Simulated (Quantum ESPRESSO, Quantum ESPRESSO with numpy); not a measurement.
# KBr: electron mobility, acoustic against temperature, fitted and tested on a withheld row

System: KBr, 1 K and 1 Br in the cell, space group Fm-3m. Cell as run: a = 4.483, b = 4.483, c = 4.483 Å, angles 60.0, 60.0, 60.0°, 2 atoms. From the study “What limits the mobility in KBr”.

Method: DFT LDA, scalar-relativistic, plane waves, GBRV ultrasoft pseudopotentials (Quantum ESPRESSO 7.5). Settings shared by all rows: cutoff 40 Ry, fixed occupations. The relaxation-time mobilities include in-scattering, computed again from the inputs after a first pass without it. The continuum model cannot tell whether a carrier traps itself on a few atoms, as holes do in many halides and oxides. Two models stand side by side: the polaron model dresses the carrier and counts polar modes alone, while the relaxation-time model keeps the bare mass and adds acoustic and impurity scattering, so their mobilities need not agree. Hellwarth's formula also reads low where kT is well under the phonon energy, by about 3kT/2ħω. These are closed-form models on parabolic, isotropic bands, good for trends.

Models at n = N_ionised = 1e16 cm^-3; no intervalley or optical deformation scattering.

Computed values, one withheld:

```
temperature (K)  electron mobility, acoustic (cm²/Vs)
            100                                 98300
            150                                 53600
            200                                 34800
            300                                 18900
            400                                 12300
            500                                     ?
            700                                  5320
```

Q: Choose a law, fit it, and give the withheld electron mobility, acoustic (temperature = 500 K).

**Law.** Phonon-limited mobilities often follow a power of the temperature over a limited range, a straight line of ln μ against ln T. Only rows from 200 K up are used. In symbols, ln μ = c0 + c1 ln T, with electron mobility, acoustic in cm²/Vs.

**Fit.** Least squares on 4 rows: the means are 5.88617 for ln T and 9.57522 for ln μ; the sums about the means are Sxx = 0.832076 and Sxy = -1.24706. So c1 = Sxy/Sxx = -1.4987 and c0 = 9.57522 − c1 × 5.88617 = 18.397.

```
temperature (K)    ln T     ln μ  computed      fit  computed − fit
            200  5.2983  10.4574     34800  34767.5            32.5
            300  5.7038   9.8469     18900  18934.0           -34.0
            400  5.9915   9.4174     12300  12302.3            -2.3
            700  6.5511   8.5792      5320   5318.1             1.9
```

The exponent is c1 = -1.5, so μ goes as T^-1.5 over this range. This recovers the T^(−3/2) law that the deformation-potential formula has built in.

**Prediction.** At temperature = 500 K, ln T = 6.2146, the fit gives ln μ = 9.0832, so the law predicts 8805.9 cm²/Vs. The computed value is 8810 cm²/Vs, 4.1 above the prediction (under 0.1 % of it). The row lies between fitted rows, so this is an interpolation.

Wall times in the study that this comes from, which may hold more runs than are used here (LDA, KBr, 2 atoms, cutoff 40 Ry), on shared hosts:

| program | run | k-mesh | dense mesh | hardware | runs | wall time |
| --- | --- | --- | --- | --- | --- | --- |
| Quantum ESPRESSO's pw.x | SCF | 6×6×6 | – | 4 MPI ranks of Arm Neoverse V1 | 2 | 4 to 5 s each |
| Quantum ESPRESSO's pw.x | cell relaxation | 6×6×6 | – | 4 MPI ranks of Arm Neoverse V1 | 1 | 32 s |
| Quantum ESPRESSO's pw.x | states at fixed density | 18×18×18 | 18×18×18 | 4 MPI ranks of Arm Neoverse V1 | 1 | 48 s |
| Quantum ESPRESSO's pw.x | bands at fixed density | – | – | 4 MPI ranks of Arm Neoverse V1 | 8 | 1.6 to 20 s each |
| Quantum ESPRESSO's pw.x | SCF | 4×4×4 | – | 4 MPI ranks of Arm Neoverse V1 | 6 | 3.4 to 4.8 s each |
| Quantum ESPRESSO's ph.x | phonons by linear response | 6×6×6 | – | 4 MPI ranks of Arm Neoverse V1 | 1 | 57 s |
| Quantum ESPRESSO's dynmat.x | zone-centre modes, IR and Raman | 6×6×6 | – | 1 thread of Arm Neoverse V1 | 2 | 0.45 s each |

Each time is that of one step. Some steps read the files of earlier runs, which need not all be listed here.

[Launcher and loader lines and one remark on files are left out of these logs.]

[Logs are printed without paths, hosts, clocks, repeated set-up lines and the standing remarks that a program may print on its own settings, such as how far it seeks lower states.]

[Hosts, paths, dates, database ids (printed as entryN), source tags and the programs' standing remarks are cut or masked in the printed files.]
